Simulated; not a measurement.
# Na_i (8-fold void) (0) in a 54-atom cell of NaF (Fm-3m)

One charge state (0) of a self-interstitial in NaF (Fm-3m), run in a cell of 54 host atoms with 1 Na put in.

Program: an electronic-structure code. Level of theory: plane-wave PAW DFT, PBEsol, HSE06 and PBE0 form with 0.526 exact exchange; relaxation and single points of a defect supercell. Results are calculated unless marked as measured.

**1. The structure**

The cell holds 55 atoms: 28 Na and 27 F. Cell: a = 9.816 Å, b = 9.816 Å, c = 9.816 Å, α = 60.0°, β = 60.0°, γ = 60.0°. It derives from NaF (space group Fm-3m). Nearest the centre at fractional (0.250, 0.250, 0.917): Na55 at 0.00 Å, Na25 at 2.00 Å, F6 at 2.00 Å, Na29 at 2.00 Å, F12 at 2.00 Å, Na7 at 2.00 Å, Na19 at 2.00 Å, F24 at 2.00 Å.

Coordinates:

```xyz
55
Lattice="0.0000 6.9412 6.9412 6.9412 0.0000 6.9412 6.9412 6.9412 0.0000" Properties=species:S:1:pos:R:3 pbc="T T T"
Na    0.0000    0.0000    0.0000
F     2.3138    2.3138    2.3138
Na    2.3137    2.3137    0.0000
F     4.6275    4.6275    2.3138
Na    4.6275    4.6275    0.0000
F     6.9412    6.9412    2.3138
Na    2.3137    0.0000    2.3137
F     4.6275    2.3138    4.6275
Na    4.6274    2.3137    2.3137
F     6.9412    4.6275    4.6275
Na    6.9412    4.6275    2.3137
F     9.2550    6.9412    4.6275
Na    4.6275    0.0000    4.6275
F     6.9412    2.3138    6.9412
Na    6.9412    2.3137    4.6275
F     9.2550    4.6275    6.9412
Na    9.2550    4.6275    4.6275
F    11.5687    6.9412    6.9412
Na    0.0000    2.3137    2.3137
F     2.3138    4.6275    4.6275
Na    2.3137    4.6274    2.3137
F     4.6275    6.9412    4.6275
Na    4.6275    6.9412    2.3137
F     6.9412    9.2550    4.6275
Na    2.3137    2.3137    4.6274
F     4.6275    4.6275    6.9412
Na    4.6274    4.6274    4.6274
F     6.9412    6.9412    6.9412
Na    6.9412    6.9412    4.6274
F     9.2550    9.2550    6.9412
Na    4.6275    2.3137    6.9412
F     6.9412    4.6275    9.2550
Na    6.9412    4.6274    6.9412
F     9.2550    6.9412    9.2550
Na    9.2550    6.9412    6.9412
F    11.5687    9.2550    9.2550
Na    0.0000    4.6275    4.6275
F     2.3138    6.9412    6.9412
Na    2.3137    6.9412    4.6275
F     4.6275    9.2550    6.9412
Na    4.6275    9.2550    4.6275
F     6.9412   11.5687    6.9412
Na    2.3137    4.6275    6.9412
F     4.6275    6.9412    9.2550
Na    4.6274    6.9412    6.9412
F     6.9412    9.2550    9.2550
Na    6.9412    9.2550    6.9412
F     9.2550   11.5687    9.2550
Na    4.6275    4.6275    9.2550
F     6.9412    6.9412   11.5687
Na    6.9412    6.9412    9.2550
F     9.2550    9.2550   11.5687
Na    9.2550    9.2550    9.2550
F    11.5687   11.5687   11.5687
Na    8.0981    8.0981    3.4706
```

Screening for the image-charge correction: ε∞ = 1.90, ε0 = 5.29, computed on the host (DFPT, PBEsol).

The cell's shortest repeat is 9.8 Å.

Spin is on, and the cell's moment is fixed at 1 μB.

**2. Relaxing the atoms, PBEsol**

Each atom starts 0.05 Å or so off its site in a random direction: a symmetric start keeps its symmetry, and would miss off-centre moves and Jahn–Teller distortions. Forces are taken at one point at (¼, ¼, ¼). The electron count is odd, so at least one spin is unpaired; this run locks the moment at 1 μB.

Input file q0_M1.relax/input.yaml:

```yaml
crystal:
  lattice:
    - [0.0, 2.31374787, 2.31374787]
    - [2.31374787, 0.0, 2.31374787]
    - [2.31374787, 2.31374787, 0.0]
  atoms:
    - { symbol: Na, position: [0.0, 0.0, 0.0] }
    - { symbol: F, position: [0.5, 0.5, 0.5] }
  supercell: [3, 3, 3]
  defects: [{ interstitial: { symbol: Na, position: [0.25, 0.25, 0.916667] } }]
basis:
  ecutwfc: 420
  xc_grid: 2
hamiltonian:
  xc: pbesol
kpoints:
  mp_grid: { grid: [1, 1, 1], shift: [0.25, 0.25, 0.25] }
magnetization:
  spin_polarized: true
  initial_magnetization: 1
  spin_locking: { lock_magnetization: hard }
scf:
  occupations: { method: fixed }
  max_iter: 100
output:
  forces: true
  charged_corrections:
    epsilon: 1.9
    static_epsilon: 5.29
    defect_position: [0.25, 0.25, 0.916667]
relax:
  f_tol: 0.02
  max_steps: 60
  random_displacement: { amplitude: 0.05, seed: 7742 }
checkpoint:
  write: "../q0_M1.relax.run"
  compress: false
  write_wavefunctions: true
  write_every: 100000
```

Launch:

```sh
$ dft run input.yaml --threads 32 --pin off --max-ram 84787MiB --backend cuda --events-out ev --progress --plain --runs-dir out --max-vram 78GiB
```

Numbers of over 12 decimals in the logs are rounded to 6 here.

What it wrote:

```text
[... repeated set-up lines and file paths are left out, and long positions are rounded to six places ...]
Engine: dft, aarch64-unknown-linux-gnu
Pseudopotentials: kind: paw
Pseudopotential: Na, paw, valence charge 9, recommended cutoff 420 eV (normal), Na.paw
Pseudopotential: F, paw, valence charge 7, recommended cutoff 420 eV (normal), F.paw
Functional definition: PBEsol
  exchange = pbesol_x
  correlation = pbesol_c
device memory: the entry about to start is reckoned to put 5.2 GiB on a device that reports 182.5 GiB free (of which the cap on the GPU budget leaves the run 78.0 GiB)
GPU FFT provider: cuFFT
GPU libraries: cuBLAS 13.8.1, cuFFT 12.4.0, cuSOLVER 12.3.2
GPU matrix products: emulated (plane waves: as basis.precision tells), large ones in fixed point in workspaces of 1.00 GiB
Crystal: 55 atoms, lattice volume = 668.870 Å³
Basis set: ecut = 420 eV, 13107 PW (Γ), exchange–correlation on 144×144×144 points (8 copies of the dense FFT grid, shifted against one another)
Bands: 276, of which v1, the nominal top of the filled ones, is band 221 counted from 1 (220 counted from 0)
Symmetry: 1 space group operations
k-points: 1
Non-local potential: Na, projectors of the file, l = 0: 3, l = 1: 2, l = 2: 1
Non-local potential: F, projectors of the file, l = 0: 2, l = 1: 2, l = 2: 1
PAW form: soft (Blöchl's): semilocal exchange-correlation on the pseudo side does not see the compensation charge
PAW frozen core: Na, regenerated for the run's functional, and the local potential with it (the file was generated under x = pbe(κ = 0.804, μ = 0.219515), c = pbe(β = 0.066725))
PAW frozen core: F, regenerated for the run's functional, and the local potential with it (the file was generated under x = pbe(κ = 0.804, μ = 0.219515), c = pbe(β = 0.066725))
PAW one-centre angular grid: Na, 110 points (default); XC on 64 Gauss nodes
PAW one-centre angular grid: F, 110 points (default); XC on 64 Gauss nodes
Initial density: superposition of atomic densities (chi_scale 0.1, normalization cell, long waves kept (reshape's long-wave potential 0.40 eV rms))
Starting moments: Σ|m| = 1 μB on 55 of 55 sites
Initial wavefunctions: pseudopotential atomic-orbital guess
GPU buffer pool allocated for 373248 grid points (all kernels)
GPU transforms: local potential and band sums: pruned to the plane-wave sphere, on 72×72×72
Functional: x = pbesol(κ = 0.804, μ = 0.123457), c = pbesol(β = 0.046)
SCF iter   1: F=—  HF=-63078.838238 eV  |Δ(HF+E_count)|=         —  Δρ=1.08e-1 (↑1.07e-1 ↓1.08e-1)  dr2=2.33e2  dr2_m=2.42e-2  M=1.000 μB ∫|m|=1.000 μB  Hψ=1576
preconditioner: auto → Resta (q_TF=auto, 2.545 Å⁻¹)  ε∞=4.2  [insulator: Δε(μ)=1.775 eV  Ē_g=10.282 eV  n_scr=168 (ndim 8)  ℏωp=18.3 eV  f_vac=0.000  ε∞_Penn≈4.2]
spin=Collinear: Resta preconditioning applied to the charge; magnetization (m = ρ↑ − ρ↓) channel mixes plain (no charge-response kernel on spin).
SCF iter   2: F=—  HF=-63018.950298 eV  |Δ(HF+E_count)|=    5.99e1  Δρ=4.31e-2 (↑4.18e-2 ↓4.31e-2)  dr2=4.50e1  dr2_m=1.22e-2  M=1.000 μB ∫|m|=1.003 μB  Hψ=990
SCF iter   3: F=—  HF=-63004.074664 eV  |Δ(HF+E_count)|=    1.49e1  Δρ=1.77e-2 (↑1.67e-2 ↓1.77e-2)  dr2=8.77e0  dr2_m=3.60e-3  M=1.000 μB ∫|m|=1.012 μB  Hψ=986
SCF iter   4: F=—  HF=-63000.630145 eV  |Δ(HF+E_count)|=    3.44e0  Δρ=4.96e-3 (↑4.76e-3 ↓4.96e-3)  dr2=5.47e-1  dr2_m=4.50e-4  M=1.000 μB ∫|m|=1.027 μB  Hψ=855
SCF iter   5: F=—  HF=-63000.586749 eV  |Δ(HF+E_count)|=   4.34e-2  Δρ=1.78e-3 (↑1.73e-3 ↓1.78e-3)  dr2=5.66e-2  dr2_m=5.37e-5  M=1.000 μB ∫|m|=1.033 μB  Hψ=757
SCF iter   6: F=—  HF=-63000.609279 eV  |Δ(HF+E_count)|=   2.25e-2  Δρ=8.43e-4 (↑8.32e-4 ↓8.43e-4)  dr2=1.18e-2  dr2_m=1.13e-5  M=1.000 μB ∫|m|=1.033 μB  Hψ=836
SCF iter   7: F=—  HF=-63000.617955 eV  |Δ(HF+E_count)|=   8.68e-3  Δρ=1.22e-4 (↑1.22e-4 ↓1.21e-4)  dr2=2.87e-4  dr2_m=9.30e-7  M=1.000 μB ∫|m|=1.034 μB  Hψ=833
SCF iter   8: F=—  HF=-63000.617375 eV  |Δ(HF+E_count)|=   5.80e-4  Δρ=7.76e-5 (↑7.76e-5 ↓7.72e-5)  dr2=9.41e-5  dr2_m=2.43e-8  M=1.000 μB ∫|m|=1.035 μB  Hψ=895
SCF iter   9: F=-63000.617363 eV  HF=-63000.617364 eV  |Δ(HF+E_count)|=   1.12e-5  Δρ=1.63e-5 (↑1.63e-5 ↓1.60e-5)  dr2=6.13e-6  dr2_m=1.00e-8  M=1.000 μB ∫|m|=1.035 μB  Hψ=1802
SCF 1 converged in 9 iterations: F = -63000.617363 eV  dr2 = 6.13e-6
  greatest PAW one-centre occupation: 1.002 electrons in one spin orbital (limit 2), on the Na atom at site 54 (counted from 0), in its partial waves of l = 1
relax step   1: F+E_penalty+E_count = -63000.61736348 eV  Δ(F+E_penalty+E_count) = +0.000e0 eV  max|allowed force component| = 2.153e0 eV/Å  Δτ_max = 0.0000 Å  (9 SCF iters, dr2 threshold 1.00e-5 eV, accepted)
[... the SCF cycles and remarks between the steps are left out from here to the last step ...]
relax step   2: F+E_penalty+E_count = -63001.86744683 eV  Δ(F+E_penalty+E_count) = -1.250e0 eV  max|allowed force component| = 1.451e0 eV/Å  Δτ_max = 0.1067 Å  (5 SCF iters, dr2 threshold 1.00e-4 eV, accepted)
relax step   3: F+E_penalty+E_count = -63003.07146946 eV  Δ(F+E_penalty+E_count) = -1.204e0 eV  max|allowed force component| = 4.597e-1 eV/Å  Δτ_max = 0.2000 Å  (6 SCF iters, dr2 threshold 1.00e-4 eV, accepted)
relax step   4: F+E_penalty+E_count = -63003.25600535 eV  Δ(F+E_penalty+E_count) = -1.845e-1 eV  max|allowed force component| = 3.156e-2 eV/Å  Δτ_max = 0.1245 Å  (6 SCF iters, dr2 threshold 2.12e-5 eV, accepted)
SCF iter   1: F=—  HF=-63003.256275 eV  |Δ(HF+E_count)|=         —  Δρ=5.28e-4 (↑5.08e-4 ↓5.28e-4)  dr2=4.49e-3  dr2_m=3.06e-6  M=1.000 μB ∫|m|=1.034 μB  Hψ=1001
SCF iter   2: F=—  HF=-63003.255233 eV  |Δ(HF+E_count)|=   1.04e-3  Δρ=3.76e-4 (↑3.61e-4 ↓3.76e-4)  dr2=2.32e-3  dr2_m=1.39e-6  M=1.000 μB ∫|m|=1.034 μB  Hψ=590
SCF iter   3: F=—  HF=-63003.256382 eV  |Δ(HF+E_count)|=   1.15e-3  Δρ=4.42e-5 (↑4.42e-5 ↓4.41e-5)  dr2=2.96e-5  dr2_m=7.36e-8  M=1.000 μB ∫|m|=1.034 μB  Hψ=893
SCF iter   4: F=—  HF=-63003.257150 eV  |Δ(HF+E_count)|=   7.69e-4  Δρ=1.72e-5 (↑1.69e-5 ↓1.72e-5)  dr2=4.25e-6  dr2_m=2.12e-8  M=1.000 μB ∫|m|=1.034 μB  Hψ=829
SCF iter   5: F=—  HF=-63003.257151 eV  |Δ(HF+E_count)|=   4.68e-7  Δρ=4.65e-6 (↑4.39e-6 ↓4.65e-6)  dr2=5.46e-7  dr2_m=2.33e-9  M=1.000 μB ∫|m|=1.034 μB  Hψ=819
SCF iter   6: F=-63003.257151 eV  HF=-63003.257151 eV  |Δ(HF+E_count)|=   1.01e-7  Δρ=1.95e-6 (↑1.95e-6 ↓1.89e-6)  dr2=7.02e-8  dr2_m=1.40e-10  M=1.000 μB ∫|m|=1.034 μB  Hψ=1442
SCF 5 converged in 6 iterations: F = -63003.257151 eV  dr2 = 7.02e-8
relax step   5: F+E_penalty+E_count = -63003.25715084 eV  Δ(F+E_penalty+E_count) = -1.145e-3 eV  max|allowed force component| = 4.894e-3 eV/Å  Δτ_max = 0.0121 Å  (6 SCF iters, accepted)
NSCF: frozen V_eff on 1 k-points
the band table was solved once a step of the walk had ended and its energy, with any forces and stress, was formed, with the checks that follow a solve (2390 applications of the Hamiltonian). They found nothing against the state; [...]
SCF converged after 6 iterations
Stability checked in part: among states of this total moment the steps that led to this state did not find it unstable. No probe was made; neither looks for a lower state of another moment (fixed_total_moment; see scf.lower_state_search)
Magnetization: 1.0000 μB (221.0000 up, 220.0000 down)
Absolute magnetization: 1.0378 μB (∫|ρ↑−ρ↓|, with the PAW one-centre terms)
Spin contamination: 0.0004 ħ² per cell (⟨S²⟩ above its minimum at these occupations)
Per-site moments (μB) at R_I (Å): [(0.00475311, 0.941316), (0.0017437, 0.849440), (0.00505713, 0.941953), [... 6 left out ...]
Free energy (F): -63003.257151 eV
Harris-Foulkes:  -63003.257151 eV  (|F-HF|=3.53e-8)
Internal energy: -63003.257151 eV  (E = F + TS)
E sigma→0 (E₀):  -63003.257151 eV
Fermi energy:    7.418772 (↑ 7.418772, ↓ 1.173723) eV
--- Per-component energies (eV) ---
  E_band       = -6395.946501
  E_kinetic    = 9002.189266
  E_local      = -46554.932626  (includes V_loc(G=0)·N_el)
  E_nonlocal   = 5243.423868
  E_hartree    = 16473.715904
  E_xc         = -3231.513971
  E_vxc        = -4172.442331  (∫ρ·V_xc dr)
  E_paw        = -12323.012971  (= ΣΔE_a)
  E_vpaw       = -2861.649243  (= ΣTr[D̂ρ^β])
  E_aug_tail   = 0.053941  (compensation charges beyond the density's cutoff)
  E_ewald      = -31615.857938
  E_core_change = 2.677377  (= ΣΔE_core)
  E_smearing   = -0.000000  (= −TS)
  E_closure    = -0.000000  (closes the sum)
  Σ components = -63003.257151   (vs F -63003.257151, Δ=0.00e0)
--- Forces (eV/Å), atoms counted from 1 ---
  atom   1  Na     0.00021936     0.00024290    -0.00040767
  atom   2  F      0.00226277     0.00302274    -0.00233837
  [... 3 atoms left out ...]
  atom   6  F     -0.00152735    -0.00301345    -0.00190155
  [... 49 more lines of this table ...]
  max |Σ_I F_I| component: 2.78e-5 eV/Å
--- Band table (eV) ---
  k-point 0 ↑: bands = ["-46.8104", "-46.2484", "-46.2480", "-46.2454", "-46.2392", "-45.5527", "-45.5487", "-45.5485", "-45.5483", [... rest cut ...]
  k-point 0 ↓: bands = ["-46.8020", "-46.2405", "-46.2402", "-46.2377", "-46.2317", "-45.5482", "-45.5443", "-45.5441", "-45.5438", [... rest cut ...]
--- Relaxed structure (5 steps of the walk, 5 accepted, 0 SCFs on fresh bases) ---
  F+E_penalty+E_count = -63003.25715084 eV   max|allowed force component| = 4.894e-3 eV/Å
  atoms:
    - { symbol: Na, position: [-0.002329, -0.001771, 0.000328] }
    - { symbol: F, position: [0.164577, 0.165280, 0.172720] }
    [... 3 atoms left out ...]
    - { symbol: F, position: [0.164318, 0.164713, 0.830133] }
  [... 49 more lines of this table ...]
```

Wall time 3.1 s (1 × NVIDIA GB200 with 32 threads of Arm Neoverse V2, shared host); peak memory 1.5 GiB; 13 s of CPU time.

Step by step:

```
step  energy less that of the first step (eV)  largest force component (eV/Å)
   1                                   0.0000                          2.1531
   2                                  -1.2501                          1.4511
   3                                  -2.4541                          0.4597
   4                                  -2.6386                          0.0316
   5                                  -2.6398                          0.0049
```

The atoms that moved most (Å, from the sites as typed, ahead of the random displacement, the mean shift of all atoms taken out):

```
atom      dx      dy      dz  length
 Na7   0.233  -0.230  -0.230   0.400
Na19  -0.231   0.232  -0.230   0.400
Na29  -0.230  -0.230   0.232   0.399
Na25   0.228   0.227   0.227   0.394
  F6  -0.036  -0.034  -0.035   0.061
  F2   0.033   0.032  -0.029   0.054
 F12   0.032  -0.028   0.031   0.053
 F24  -0.029   0.031   0.031   0.053
```

The largest force component ends at 0.0049 eV/Å, within the tolerance of 0.02 eV/Å. The energy fell by 2.64 eV, counted from the randomly displaced start.

Neighbours of Na55 at the end:

```
atom  distance (Å)
  F6         2.058
 F12         2.059
 F24         2.059
  F2         2.059
Na19         2.401
 Na7         2.401
Na29         2.401
Na25         2.404
```

**3. Relaxation, HSE06**

A change of functional changes the forces, most of all where a carrier localises, so the structure is relaxed again under HSE06.

The sampling is now the zone centre alone.

Input file q0_M1.hrelax/input.yaml:

```yaml
crystal:
  checkpoint: "../q0_M1.relax.run"
  host: checkpoint
basis:
  ecutwfc: 420
  xc_grid: 2
hamiltonian:
  xc: hse06
kpoints:
  mp_grid: { grid: [1, 1, 1] }
magnetization:
  spin_polarized: true
  initial_magnetization: 1
  spin_locking: { lock_magnetization: hard }
scf:
  occupations: { method: fixed }
  max_iter: 100
output:
  forces: true
  charged_corrections:
    epsilon: 1.9
    static_epsilon: 5.29
    defect_position: [0.25, 0.25, 0.916667]
relax:
  f_tol: 0.03
  max_steps: 40
  escape_saddle: false
checkpoint:
  read: "../q0_M1.relax.run"
  write: "../q0_M1.hrelax.run"
  compress: false
  write_wavefunctions: true
  write_every: 100000
```

What it wrote:

```text
[...]
Warning: checkpoint.read: hamiltonian.xc differs: saved pbesol, current hse06; the SCF iterates under this deck's functional from the saved state
crystal.checkpoint: the structure is that of <dir>, a `relax` run, at its step 5: its result, under pbesol at a charge of 0 e; 55 atoms read, 0 with a starting moment; this deck's functional is hse06; crystal.structure_sha256 for this input is
exact exchange: scf.exx.singularity resolves to wigner_seitz, which cuts the screened interaction at the faces of the exchange supercell's Wigner-Seitz cell, so that each pair interacts once, at the shortest of its separations (the periodic images that this [...]
[...]
davidson cushion auto → on  (no smearing: the cushion is to keep the highest requested band from converging to the state above it; pin scf.eigensolver.cushion to override)
[...]
GPU FFT provider: cuFFT
GPU libraries: cuBLAS 13.8.1, cuFFT 12.4.0, cuSOLVER 12.3.2
[...]
Crystal: 55 atoms, lattice volume = 668.870 Å³
Basis set: ecut = 420 eV, 13107 PW (Γ), exchange–correlation on 144×144×144 points (8 copies of the dense FFT grid, shifted against one another)
Bands: 276, of which v1, the nominal top of the filled ones, is band 221 counted from 1 (220 counted from 0)
Symmetry: 1 space group operations
[...]
k-points: 1
[...]
Starting moments: Σ|m| = 1 μB on 55 of 55 sites; this step starts from the density that it was given
[...]
GPU buffer pool allocated for 373248 grid points (all kernels)
[...]
iter 1 solved again at ethr=1.58e-4 eV; its pass at ethr=1.00e-1 eV (dr2=6.97e-1 eV) is discarded
[...]
SCF iter   7: F=-63512.994485 eV  HF=-63512.994485 eV  |Δ(HF+E_count)|=   5.05e-7  Δρ=2.84e-6 (↑2.53e-6 ↓2.84e-6)  dr2=9.13e-9  dr2_m=4.05e-8  M=1.000 μB ∫|m|=1.017 μB  Hψ=1492
SCF 1 converged in 7 iterations: F = -63512.994485 eV  dr2 = 9.13e-9
[...]
Exchange kernel: α = 0.2500, screened, ω = 0.2079 Å⁻¹, Wigner–Seitz truncation, v(0) = 847.1960 eV·Å³, q-mesh 1×1×1, nearest image of the exchange supercell L = 9.82 Å, pair-density grid 40×40×40, without the augmentation charges, whose exchange is taken in [...]
Frozen-core exchange: fock
[...]
SCF iter   6: F=-63513.341877 eV  HF=-63513.341901 eV  |Δ(HF+E_count)|=   3.09e-4  Δρ=5.02e-5 (↑4.96e-5 ↓5.02e-5)  dr2=3.05e-5  dr2_m=2.00e-8  M=1.000 μB ∫|m|=1.021 μB  Hψ=1378
SCF 2 stopped early in 6 iterations: F = -63513.341877 eV  dr2 = 3.05e-5
  Residual-converged pass: ⟨swp⟩=3.0  Hψ=1538  notcnv=0  max |occ|·‖R‖ = 4.6e-6 eV (tolerance 6.7e-6 eV)  dr2=3.14e-5  dr2_m=2.01e-8  dr2_onsite=9.61e-6  max |Δocc| = 0.0e0
hybrid outer 1: dexx = +9.097e-2 eV, tail = 2.27e-4 eV
SCF iter   1: F=—  HF=-63513.341815 eV  |Δ(HF+E_count)|=         —  Δρ=2.21e-5 (↑2.21e-5 ↓2.11e-5)  dr2=5.93e-6  dr2_m=8.42e-9  M=1.000 μB ∫|m|=1.021 μB  Hψ=1378
[...]
SCF iter   4: F=-63513.341818 eV  HF=-63513.341818 eV  |Δ(HF+E_count)|=   1.11e-7  Δρ=2.61e-6 (↑2.61e-6 ↓2.60e-6)  dr2=2.97e-8  dr2_m=6.98e-10  M=1.000 μB ∫|m|=1.021 μB  Hψ=1486
SCF 3 converged in 4 iterations: F = -63513.341818 eV  dr2 = 2.97e-8
[...]
hybrid outer 2: dexx = +3.050e-6 eV, tail = 9.96e-8 eV, Δε = 1.46e-3 eV (about 3.64e-5 eV left of the loop's levels), ΔF = 5.96e-4 eV/Å (tail 1.77e-4)
WARN: the filled states extend beyond the cell (their overlap across the Brillouin zone is 0.091, against 0 in a metal and nearly 1 for localised states). With one k-point a hybrid's gap, moments and forces can then be wrong. [...]
this state was not tested for a lower state beside it, because the functional holds exact exchange (a hybrid, or Hartree-Fock), whose exchange loop this test does not read (fock_operator); [...]
relax step   1: F+E_penalty+E_count = -63513.34181786 eV  Δ(F+E_penalty+E_count) = +0.000e0 eV  max|allowed force component| = 2.261e-2 eV/Å  Δτ_max = 0.0000 Å  (17 SCF iters, accepted)
hybrid SCF converged: 2 outer / 10 inner (+7 warm-up), last move |dexx| = 3.05e-6 eV, tail = 9.96e-8 eV
Magnetization: 1.0000 μB (221.0000 up, 220.0000 down)
Absolute magnetization: 1.0240 μB (∫|ρ↑−ρ↓|, with the PAW one-centre terms)
[...]
Per-site moments (μB) at R_I (Å): [(0.00490853, 0.941316), (0.00298795, 0.849440), (0.00497089, 0.941953), [... 6 left out ...]
Free energy (F): -63513.341818 eV
[...]
Internal energy: -63513.341818 eV  (E = F + TS)
E sigma→0 (E₀):  -63513.341818 eV
Fermi energy:    7.602958 (↑ 7.602958, ↓ -0.400970) eV
[...]
--- Forces (eV/Å), atoms counted from 1 ---
  atom   1  Na    -0.00532743    -0.00528593    -0.00877558
  atom   2  F     -0.01815137    -0.01735267     0.01015372
  atom   3  Na     0.00306003     0.00298853    -0.00830066
  [... 2 atoms left out ...]
  atom   6  F      0.01948657     0.01792215     0.01907656
  [... 49 more lines of this table ...]
  max |Σ_I F_I| component: 4.47e-4 eV/Å
--- Band table (eV) ---
[...]
guard bands above this table: 26 of the run's 276 bands. The solve was not asked for them (output.publish_guard_bands: true or output.eigenvalues: true publishes all)
--- Relaxed structure (1 steps of the walk, 1 accepted, 0 SCFs on fresh bases) ---
  F+E_penalty+E_count = -63513.34181786 eV   max|allowed force component| = 2.261e-2 eV/Å
  atoms:
    - { symbol: Na, position: [-0.002329, -0.001771, 0.000328] }
    - { symbol: F, position: [0.164577, 0.165280, 0.172720] }
    - { symbol: Na, position: [-0.002288, -0.001713, 0.336386] }
    [... 2 atoms left out ...]
    - { symbol: F, position: [0.164318, 0.164713, 0.830133] }
  [... 49 more lines of this table ...]
```

It took 4 s on 1 × NVIDIA GB200 with 32 threads; peak memory 1.5 GiB; 13 s of CPU time.

No atom moved by 0.005 Å in the relaxation.

The largest force component ends at 0.0226 eV/Å, within the tolerance of 0.03 eV/Å.

[end of part 1 of 2]

[Logs are printed without paths, hosts, clocks, repeated set-up lines and the standing remarks that a program may print on its own settings, such as how far it seeks lower states.]

[Hosts, paths, dates, database ids (printed as entryN), source tags and the programs' standing remarks are cut or masked in the printed files.]

[A defect's name tells the site on which it was built; relaxed atoms can leave that site.]

[For some hosts the program warned that the k-mesh of the response run may be too coarse for force constants and the static dielectric constant; such warnings are not shown here.]
